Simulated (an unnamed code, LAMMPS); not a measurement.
# Liquid (Li,K)Br at 1100 K (70 atoms): cost and accuracy of settings

Aim: see how far forces, energy, pressure and gap of liquid (Li,K)Br at 1100 K (70 atoms) move when the settings change, and what each change costs. A setting counts as converged where the r.m.s. difference of forces stays under 1 % of the r.m.s. force.

Method: Kohn-Sham DFT, PBE, PAW (set soft_2), plane waves, in the unnamed code.

**1. The structure**

The cell holds 70 atoms: 21 Li, 14 K and 35 Br. Its edges and angles: a = 13.599 Å, b = 13.599 Å, c = 13.599 Å, α = 90.0°, β = 90.0°, γ = 90.0°. 70 atoms (21 Li, 14 K, 35 Br) placed at random at 2.3 g/cm³, melted at 1800 K for 10 ps at fixed volume with the Lennard-Jones and Coulomb ion parameters for SPC/E (Joung and Cheatham, J. Phys. Chem. B 112, 9020 (2008)), full charges. Snapshot at the end of a hold of 20 ps at 1100 K and fixed volume.

What the set-up can't give: The starting topology of bonds comes from the classical model, and needn't be the one that DFT or experiment would give. The ion parameters were fitted for water, not for melts, so the starting structure of this cell may lie well off the real melt's. Only the Γ point is sampled in the main run, in a cell whose shortest periodic width is 14 Å.

**2. The classical run that made the cell**

A classical potential makes the cell.

This step: classical MD, Lennard-Jones and Coulomb ion parameters for SPC/E (Joung and Cheatham, J. Phys. Chem. B 112, 9020 (2008)), full charges (LAMMPS 22 Jul 2025 - Update 4).

File in.lmp:

```
# melt-quench of Li21K14Br35
units metal
atom_style charge
boundary p p p
region box block 0 13.5994 0 13.5994 0 13.5994
create_box 3 box
mass 1 6.9400   # Li
mass 2 39.0983   # K
mass 3 79.9040   # Br
create_atoms 1 random 21 172090 NULL overlap 2.2 maxtry 2000
create_atoms 2 random 14 172097 NULL overlap 2.2 maxtry 2000
create_atoms 3 random 35 172104 NULL overlap 2.2 maxtry 2000
pair_style lj/cut/coul/long 9.0
pair_modify mix arithmetic tail yes
pair_coeff 1 1 0.014602 1.4094   # Li
pair_coeff 2 2 0.018634 2.8384   # K
pair_coeff 3 3 0.001169 4.9017   # Br
set type 1 charge 1
set type 2 charge 1
set type 3 charge -1
kspace_style pppm 1.0e-4
neigh_modify delay 0 every 1 check yes
thermo_style custom step time temp pe press density
thermo_modify norm yes
timestep 0.002
thermo 100
min_style cg
minimize 1e-4 1e-4 200 2000
reset_timestep 0
velocity all create 1800 172091 mom yes dist gaussian
fix lim all nve/limit 0.05
fix lan all langevin 1800 1800 0.2 172092 zero yes
thermo 500
run 1000 post no
# [... 10 lines left out ...]
compute msd all msd com yes
thermo 2500
fix md all nvt temp 1100 1100 0.2
run 10000 post no
print "== T1100: mean square displacement over the hold $(c_msd[4]:%.2f) A^2"
unfix md
uncompute msd
write_dump all custom T1100.dump id type xs ys zs modify sort id
```

The run is started by

```
$ lmp -in in.lmp -log none -nocite
```

Numbers of over 12 decimals in the logs are rounded to 6 here.

The program printed:

```text
LAMMPS (22 Jul 2025 - Update 4)
Created orthogonal box = (0 0 0) to (13.5994 13.5994 13.5994)
Created 21 atoms
Created 14 atoms
Created 35 atoms
PPPM initialization ...
  G vector (1/distance) = 0.30619836
  grid = 9 9 9
  estimated relative force accuracy = 7.9021247e-05
   Step          Time           Temp          PotEng         Press         Density
         0   0              0              3.7872446      1076411        2.3040129
        89   0.178          0             -3.8526475     -1209.5252      2.3040129
Minimization stats:
  Stopping criterion = energy tolerance
[... 18 lines left out ...]
   Step          Time           Temp          PotEng         Press         Density
[... 5 lines left out ...]
   Step          Time           Temp          PotEng         Press         Density
[... 2 lines left out ...]
     12500   25             1171.2578     -3.7267426      7428.7667      2.3040129
     15000   30             1150.0849     -3.7216198      2450.0418      2.3040129
     17500   35             1035.2377     -3.7234209      6168.5554      2.3040129
     18500   37             1157.4816     -3.7136351      4846.6841      2.3040129
== T1100: mean square displacement over the hold 33.64 A^2
```

**3. Plane-wave single point**

This run is the reference for what follows, at a cutoff of 420 eV.

File input.yaml:

```yaml
crystal:
  lattice:
    - [13.5994, 0.0, 0.0]
    - [0.0, 13.5994, 0.0]
    - [0.0, 0.0, 13.5994]
  atoms:
    - { symbol: Li, position: [0.84757, 0.54072, 0.05252] }
    - { symbol: Li, position: [0.69605, 0.11806, 0.84686] }
    - { symbol: Li, position: [0.64667, 0.97217, 0.29729] }
    - { symbol: Li, position: [0.40868, 0.8761, 0.17734] }
    - { symbol: Li, position: [0.74845, 0.2704, 0.04827] }
    - { symbol: Li, position: [0.47042, 0.66205, 0.46667] }
    - { symbol: Li, position: [0.13667, 0.24046, 0.49894] }
    - { symbol: Li, position: [0.96677, 0.14184, 0.88362] }
    - { symbol: Li, position: [0.27132, 0.39022, 0.29613] }
    - { symbol: Li, position: [0.27186, 0.52546, 0.666] }
    - { symbol: Li, position: [0.30145, 0.6666, 0.33616] }
    - { symbol: Li, position: [0.6552, 0.72514, 0.06256] }
    - { symbol: Li, position: [0.79536, 0.29371, 0.60842] }
    - { symbol: Li, position: [0.93901, 0.10838, 0.27725] }
    - { symbol: Li, position: [0.08579, 0.35297, 0.14611] }
    - { symbol: Li, position: [0.46947, 0.90684, 0.9259] }
    - { symbol: Li, position: [0.86152, 0.93352, 0.9709] }
    - { symbol: Li, position: [0.51335, 0.16291, 0.14631] }
    - { symbol: Li, position: [0.02511, 0.54412, 0.48691] }
    - { symbol: Li, position: [0.19623, 0.05983, 0.74346] }
    - { symbol: Li, position: [0.12225, 0.77198, 0.56086] }
    - { symbol: K, position: [0.53766, 0.99644, 0.54324] }
    - { symbol: K, position: [0.57325, 0.3555, 0.35574] }
    - { symbol: K, position: [0.31056, 0.28058, 0.00459] }
    - { symbol: K, position: [0.95304, 0.45139, 0.76413] }
    - { symbol: K, position: [0.16452, 0.96549, 0.01333] }
    - { symbol: K, position: [0.91678, 0.02643, 0.59896] }
    - { symbol: K, position: [0.46977, 0.53229, 0.06848] }
    - { symbol: K, position: [0.51898, 0.32769, 0.71372] }
    - { symbol: K, position: [0.27419, 0.04439, 0.33077] }
    - { symbol: K, position: [0.13106, 0.63548, 0.97976] }
    - { symbol: K, position: [0.81045, 0.7517, 0.74678] }
    - { symbol: K, position: [0.44534, 0.76314, 0.7264] }
    - { symbol: K, position: [0.7618, 0.59381, 0.42337] }
    - { symbol: K, position: [0.96052, 0.78837, 0.28234] }
    - { symbol: Br, position: [0.47958, 0.77032, 0.06632] }
    - { symbol: Br, position: [0.22519, 0.81835, 0.25218] }
    - { symbol: Br, position: [0.46597, 0.58399, 0.29877] }
    - { symbol: Br, position: [0.09076, 0.24886, 0.29404] }
    - { symbol: Br, position: [0.7426, 0.41683, 0.15321] }
    - { symbol: Br, position: [0.98472, 0.54829, 0.30123] }
    - { symbol: Br, position: [0.37992, 0.24359, 0.24062] }
    - { symbol: Br, position: [0.09406, 0.93115, 0.50114] }
    - { symbol: Br, position: [0.93771, 0.05889, 0.08865] }
    - { symbol: Br, position: [0.59403, 0.76005, 0.56727] }
    - { symbol: Br, position: [0.48438, 0.91747, 0.34117] }
    - { symbol: Br, position: [0.68792, 0.60039, 0.94282] }
    - { symbol: Br, position: [0.00397, 0.25182, 0.61342] }
    - { symbol: Br, position: [0.95492, 0.9775, 0.81316] }
    - { symbol: Br, position: [0.31372, 0.19159, 0.56594] }
    - { symbol: Br, position: [0.30804, 0.91182, 0.83003] }
    - { symbol: Br, position: [0.67841, 0.10094, 0.16242] }
    - { symbol: Br, position: [0.40085, 0.03257, 0.07686] }
    - { symbol: Br, position: [0.36426, 0.49241, 0.83182] }
    - { symbol: Br, position: [0.82199, 0.039, 0.39633] }
    - { symbol: Br, position: [0.86315, 0.43684, 0.52901] }
    - { symbol: Br, position: [0.64861, 0.94599, 0.85965] }
    - { symbol: Br, position: [0.69836, 0.78935, 0.23055] }
    - { symbol: Br, position: [0.22954, 0.48842, 0.14854] }
    - { symbol: Br, position: [0.82553, 0.25071, 0.84954] }
    - { symbol: Br, position: [0.57607, 0.23931, 0.95659] }
    - { symbol: Br, position: [0.6876, 0.13146, 0.63167] }
    - { symbol: Br, position: [0.50581, 0.46555, 0.53681] }
    - { symbol: Br, position: [0.10749, 0.61596, 0.76834] }
    - { symbol: Br, position: [0.93649, 0.714, 0.55558] }
    - { symbol: Br, position: [0.15037, 0.16419, 0.89343] }
    - { symbol: Br, position: [0.99181, 0.41834, 0.98794] }
    - { symbol: Br, position: [0.90573, 0.73773, 0.05468] }
    - { symbol: Br, position: [0.19584, 0.44063, 0.50156] }
    - { symbol: Br, position: [0.30995, 0.70487, 0.53377] }
kpoints:
  mp_grid: { grid: [1, 1, 1] }
hamiltonian:
  xc: pbe
scf:
  occupations: { method: fermi_dirac, width: 0.025 }
output:
  forces: true
  stress: true
  populations: true
  dos:
    method: { smearing: { sigma: 0.08 } }
    de: 0.1
    projected: { site_lists: { Br: [Br], K: [K], Li: [Li] } }
  eigenvalues: true
  write_density: true
  write_potential: true
  volumetric_format: npy
```

The run is started by

```
$ dft run input.yaml --threads 8 --pin off --max-ram 15872MiB --backend cpu --events-out ev --progress --plain --runs-dir out
```

The program printed:

```text
Engine: dft, aarch64-unknown-linux-gnu
Pseudopotentials: kind: paw
Pseudopotential: Li, paw, valence charge 3, recommended cutoff 420 eV (normal), Li.paw
Pseudopotential: K, paw, valence charge 9, recommended cutoff 420 eV (normal), K.paw
Pseudopotential: Br, paw, valence charge 7, recommended cutoff 420 eV (normal), Br.paw
[... 5 lines on functional and potentials left out ...]
Crystal: 70 atoms, lattice volume = 2515.123 Å³
Basis set: ecut = 420 eV, 49173 PW (Γ), exchange–correlation on 192×192×192 points (8 copies of the dense FFT grid, shifted against one another)
Bands: 287, of which v1, the nominal top of the filled ones, is band 217 counted from 1 (216 counted from 0)
Symmetry: 1 space group operations
Space group: P1 (ITA 1), of the structure as read, at distance tolerance 1.4e-4 Å
k-points: 1
[... 7 lines on functional and potentials left out ...]
Initial density: superposition of atomic densities (neutral atoms: chi_scale 0, normalization atom), corrected by the library's trained network
Initial wavefunctions: pseudopotential atomic-orbital guess
Functional: x = pbe(κ = 0.804, μ = 0.219515), c = pbe(β = 0.066725)
SCF iter   1: F=—  HF=-123342.504099 eV  |F-HF|=—  |Δ(HF+E_count)|=         —  Δρ=6.50e-4  dr2=4.09e-2  ethr=1.77e-3  ⟨swp⟩=7.0  Hψ=1368  notcnv=0  defer=60
preconditioner: auto → Resta (q_TF=auto, 2.036 Å⁻¹)  ε∞=2.4  [insulator: Δε(μ)=2.908 eV  Ē_g=12.069 eV  σ=0.025 eV  W_gap=1.00  n_scr=364 (ndim 8)  ℏωp=14.1 eV  f_vac=0.154  D(μ)=0.00/eV (n_scr^D=0)  ε∞_Penn≈2.4]
SCF iter   2: F=—  HF=-123342.501774 eV  |F-HF|=—  |Δ(HF+E_count)|=   2.32e-3  Δρ=3.27e-4  dr2=8.70e-3  ethr=9.42e-6  ⟨swp⟩=3.0  Hψ=446  notcnv=0  defer=62
SCF iter   3: F=—  HF=-123342.500800 eV  |F-HF|=—  |Δ(HF+E_count)|=   9.74e-4  Δρ=1.11e-4  dr2=1.01e-3  ethr=2.01e-6  ⟨swp⟩=2.0  Hψ=338  notcnv=0  defer=62
SCF iter   4: F=—  HF=-123342.500919 eV  |F-HF|=—  |Δ(HF+E_count)|=   1.18e-4  Δρ=3.66e-5  dr2=5.88e-5  ethr=2.32e-7  ⟨swp⟩=2.0  Hψ=386  notcnv=0  defer=62
SCF iter   5: F=—  HF=-123342.500895 eV  |F-HF|=—  |Δ(HF+E_count)|=   2.40e-5  Δρ=1.01e-5  dr2=4.54e-6  ethr=1.35e-8  ⟨swp⟩=2.0  Hψ=500  notcnv=0  defer=62
SCF iter   6: F=—  HF=-123342.500899 eV  |F-HF|=—  |Δ(HF+E_count)|=   4.69e-6  Δρ=2.71e-6  dr2=2.69e-7  ethr=1.05e-9  ⟨swp⟩=2.0  Hψ=406  notcnv=0  defer=62
SCF iter   7: F=-123342.500900 eV  HF=-123342.500900 eV  |F-HF|=5.70e-9  |Δ(HF+E_count)|=   2.82e-7  Δρ=8.72e-7  dr2=3.30e-8  ethr=2.30e-11  ⟨swp⟩=25.0  Hψ=2839  notcnv=0
SCF 1 converged in 7 iterations: F = -123342.500900 eV  dr2 = 3.30e-8
  greatest PAW one-centre occupation: 1.000 electrons in one spin orbital (limit 2), on the Li atom at site 11 (counted from 0), in its partial waves of l = 0
WARN: The input density's exchange-correlation potential varies sharply where the density is thin. Do not read a vacuum level from v_tot or v_xc, or from such a field of the output density. On a cell that repeats whose density bears no net charge and no dipole along the vacuum's axis use v_es (v_loc + v_h of the components); [...]
SCF converged after 7 iterations
Free energy (F): -123342.500900 eV
Harris-Foulkes:  -123342.500900 eV  (|F-HF|=5.70e-9)
Internal energy: -123342.500900 eV  (E = F + TS)
E sigma→0 (E₀):  -123342.500900 eV
Fermi energy:    1.988092 eV
--- Per-component energies (eV) ---
  E_band       = -4834.691042
  E_kinetic    = 8675.924706
  E_local      = -23042.706190  (includes V_loc(G=0)·N_el)
  E_nonlocal   = 1935.311817
  E_hartree    = 7452.904077
  E_xc         = -11384.772233
  E_vxc        = -6233.697113  (∫ρ·V_xc dr)
  E_paw        = -90016.996990  (= ΣΔE_a)
  E_vpaw       = -1075.333621  (= ΣTr[D̂ρ^β])
  E_aug_tail   = 0.000242  (compensation charges beyond the density's cutoff)
  E_ewald      = -16962.166330
  E_smearing   = -0.000000  (= −TS)
  E_closure    = 0.000000  (closes the sum)
  Σ components = -123342.500900   (vs F -123342.500900, Δ=0.00e0)
--- Forces (eV/Å), atoms counted from 1 ---
  atom   1  Li    -0.09002794    -0.03155050     0.08141978
  atom   2  Li    -0.19614784     0.32247887    -0.11594090
  atom   3  Li     0.66868553    -0.18879591    -0.49092922
  atom   4  Li    -0.17203860     0.23634572     0.44268098
  atom   5  Li    -0.24990035    -0.08224372    -0.06776048
  atom   6  Li     0.43900044    -0.30141300     0.12920506
  atom   7  Li     0.32417451     0.42022208     0.06502604
  atom   8  Li     0.06299100     0.20908629     0.18118578
  atom   9  Li    -0.14848479    -0.02711858     0.30224769
  atom  10  Li    -0.19702252    -0.06355926    -0.04682655
  atom  11  Li    -0.05453439     0.09688685    -0.08167711
  atom  12  Li     0.28691548     0.27156366     0.37904843
  atom  13  Li     0.40587926    -0.49374662     0.02169502
  atom  14  Li    -0.16374365     0.13612932    -0.14243405
[...]
atom  69  Br    -0.09738240     0.24751092    -0.10513317
  atom  70  Br    -0.44813441     0.00264527     0.02473998
  max |Σ_I F_I| component: 8.31e-5 eV/Å
--- Stress (GPa, compression-positive) ---
       -0.626768       0.080556       0.187496
        0.080557      -0.444607       0.106932
        0.187496       0.106932      -0.491261
  P = ⅓ Tr σ = -0.5209 GPa (-5.209 kbar)
--- Band table (eV) ---
  k-point 0: bands = ["-45.9922", "-45.3457", "-45.2750", "-45.2050", [... 271 levels ...], "7.0531", "7.0970", "7.1003", "7.1600", "7.1970", "7.2454", "7.2722", "7.3346", "7.3358", "7.3642", "7.4204", "7.4222"]
--- Löwdin populations: 70 sites ---
  site symbol       q [e]
     0     Li      2.3545
     1     Li      2.3621
     2     Li      2.3599
[...]
69     Br      7.5997
  spilling = 0.004894 (of n_electrons = 434.000000)
```

It took 13 s on 8 threads of Arm Neoverse V2, shared host; peak memory 2.4 GiB.

Reading the cycles: dr2 is the Hartree energy of the density residual (eV), the measure of convergence; HF is the Harris–Foulkes estimate of the energy, which meets the free energy F at convergence.

The program notes that the exchange-correlation potential is rough where the density is thin.

Numbers from this run:

```yaml
free_energy: -123342.5009 eV
free_energy_per_atom: -1762.0357 eV/atom
scf_cycles: 7
pressure: -0.5209 GPa
r_m_s_force_component: 0.2664 eV/Å
longest_force: 0.9627 eV/Å
fermi_energy: 1.988 eV
spacing_of_highest_filled_and_lowest_empty_level: 2.907 eV
spilling_of_the_projection: 0.004894
```

The r.m.s. force component of 0.27 eV/Å and the pressure of -0.52 GPa set the scale for the differences below.

**4. Functional RPBE**

This functional strengthens the gradient correction of exchange, which tends to weaken binding against PBE.

This step: Kohn-Sham DFT, RPBE, PAW (set soft_2), plane waves (unnamed code).

input.yaml, as its differences from that of step 3:

```diff
@@ -10,3 +10,3 @@
 hamiltonian:
-  xc: pbe
+  xc: rpbe
 scf:
@@ -22,4 +22 @@
   eigenvalues: true
-  write_density: true
-  write_potential: true
-  volumetric_format: npy
```

The program printed:

```text
[...]
Crystal: 70 atoms, lattice volume = 2515.123 Å³
Basis set: ecut = 420 eV, 49173 PW (Γ), exchange–correlation on 192×192×192 points (8 copies of the dense FFT grid, shifted against one another)
Bands: 287, of which v1, the nominal top of the filled ones, is band 217 counted from 1 (216 counted from 0)
Symmetry: 1 space group operations
[...]
k-points: 1
[...]
SCF iter   1: F=—  HF=-123640.137543 eV  |F-HF|=—  |Δ(HF+E_count)|=         —  Δρ=1.89e-3  dr2=1.35e-1  ethr=1.77e-3  ⟨swp⟩=7.0  Hψ=1364  notcnv=0  defer=61
[...]
SCF iter   6: F=—  HF=-123640.120081 eV  |F-HF|=—  |Δ(HF+E_count)|=   2.54e-5  Δρ=3.61e-6  dr2=5.53e-7  ethr=2.08e-9  ⟨swp⟩=2.0  Hψ=469  notcnv=0  defer=66
SCF iter   7: F=-123640.120083 eV  HF=-123640.120083 eV  |F-HF|=8.51e-8  |Δ(HF+E_count)|=   1.54e-6  Δρ=1.14e-6  dr2=5.70e-8  ethr=2.30e-11  ⟨swp⟩=21.0  Hψ=2043  notcnv=0
SCF 1 converged in 7 iterations: F = -123640.120083 eV  dr2 = 5.70e-8
[...]
SCF converged after 7 iterations
Free energy (F): -123640.120083 eV
[...]
Internal energy: -123640.120083 eV  (E = F + TS)
E sigma→0 (E₀):  -123640.120083 eV
Fermi energy:    2.219900 eV
[...]
Σ components = -123640.120083   (vs F -123640.120083, Δ=0.00e0)
--- Forces (eV/Å), atoms counted from 1 ---
  atom   1  Li    -0.08307960    -0.02819775     0.07851791
  atom   2  Li    -0.20506226     0.33377070    -0.11892153
  atom   3  Li     0.69297253    -0.18454488    -0.48862119
  atom   4  Li    -0.18797000     0.24120613     0.45734957
[...]
atom  70  Br    -0.51263363     0.03119502     0.02851318
  max |Σ_I F_I| component: 9.55e-5 eV/Å
--- Stress (GPa, compression-positive) ---
        0.251259       0.073526       0.185261
        0.073528       0.406352       0.117606
        0.185261       0.117605       0.411467
  P = ⅓ Tr σ = 0.3564 GPa (3.564 kbar)
--- Band table (eV) ---
[...]
--- Löwdin populations: 70 sites ---
  site symbol       q [e]
     0     Li      2.3455
     1     Li      2.3536
     2     Li      2.3518
[...]
69     Br      7.6118
  spilling = 0.004572 (of n_electrons = 434.000000)
```

Wall time 12 s (8 threads); peak memory 2.4 GiB; 86 s of CPU time.

Forces differ from the reference by 32 meV/Å r.m.s., 12 % of their size; the pressure by +0.88 GPa and the gap by +0.19 eV.

**5. Cutoff 600 eV**

The basis is enlarged, to see how much basis error the reference still holds. It goes from 420 to 600 eV.

This step: Kohn-Sham DFT, PBE, PAW (set soft_2), plane waves (unnamed code).

input.yaml, as its differences from that of step 4:

```diff
@@ -10,3 +10,3 @@
 hamiltonian:
-  xc: rpbe
+  xc: pbe
 scf:
@@ -16,3 +16,3 @@
   stress: true
-  populations: true
+  populations: intrinsic
   dos:
@@ -22 +22,3 @@
   eigenvalues: true
+basis:
+  ecutwfc: "600 eV"
```

The program printed:

```text
[...]
Crystal: 70 atoms, lattice volume = 2515.123 Å³
Basis set: ecut = 600 eV, 83887 PW (Γ), exchange–correlation on 240×240×240 points (8 copies of the dense FFT grid, shifted against one another)
Bands: 287, of which v1, the nominal top of the filled ones, is band 217 counted from 1 (216 counted from 0)
Symmetry: 1 space group operations
[...]
k-points: 1
[...]
SCF iter   1: F=—  HF=-123342.531610 eV  |F-HF|=—  |Δ(HF+E_count)|=         —  Δρ=6.55e-4  dr2=4.09e-2  ethr=1.77e-3  ⟨swp⟩=7.0  Hψ=1370  notcnv=0  defer=61
[...]
SCF iter   6: F=—  HF=-123342.528896 eV  |F-HF|=—  |Δ(HF+E_count)|=   4.90e-6  Δρ=2.90e-6  dr2=2.97e-7  ethr=1.09e-9  ⟨swp⟩=2.0  Hψ=406  notcnv=0  defer=62
SCF iter   7: F=-123342.528897 eV  HF=-123342.528897 eV  |F-HF|=1.02e-8  |Δ(HF+E_count)|=   2.77e-7  Δρ=9.07e-7  dr2=3.62e-8  ethr=2.30e-11  ⟨swp⟩=20.0  Hψ=2059  notcnv=0
SCF 1 converged in 7 iterations: F = -123342.528897 eV  dr2 = 3.62e-8
[...]
SCF converged after 7 iterations
Free energy (F): -123342.528897 eV
[...]
Internal energy: -123342.528897 eV  (E = F + TS)
E sigma→0 (E₀):  -123342.528897 eV
Fermi energy:    1.987950 eV
[...]
Σ components = -123342.528897   (vs F -123342.528897, Δ=0.00e0)
--- Forces (eV/Å), atoms counted from 1 ---
  atom   1  Li    -0.09003463    -0.03153116     0.08142855
  atom   2  Li    -0.19614528     0.32243050    -0.11596019
  atom   3  Li     0.66863724    -0.18881098    -0.49090747
  atom   4  Li    -0.17200940     0.23634924     0.44268429
[...]
atom  70  Br    -0.44805111     0.00263548     0.02472287
  max |Σ_I F_I| component: 7.42e-5 eV/Å
--- Stress (GPa, compression-positive) ---
       -0.627089       0.080572       0.187527
        0.080573      -0.444916       0.106924
        0.187527       0.106924      -0.491584
  P = ⅓ Tr σ = -0.5212 GPa (-5.212 kbar)
--- Band table (eV) ---
[...]
--- intrinsic populations: 70 sites ---
  site symbol       q [e]
     0     Li      2.3515
     1     Li      2.3611
     2     Li      2.3586
[...]
69     Br      7.6602
  spilling = 0.000000 (of n_electrons = 434.000000)
```

Elapsed: 20 s, on 8 threads; peak memory 4 GiB.

Forces differ from the reference by 0.047 meV/Å r.m.s., 0.018 % of their size, well within a tolerance of 1 %; the energy by -0.4 meV/atom. It took 20 s and 7 cycles; the reference's time can't be set against it, since the two runs asked for unlike analyses.

(Continued in part 2 of 3.)

[Logs are printed without paths, hosts, clocks, repeated set-up lines and the standing remarks that a program may print on its own settings, such as how far it seeks lower states.]

[Hosts, paths, dates, database ids (printed as entryN), source tags and the programs' standing remarks are cut or masked in the printed files.]
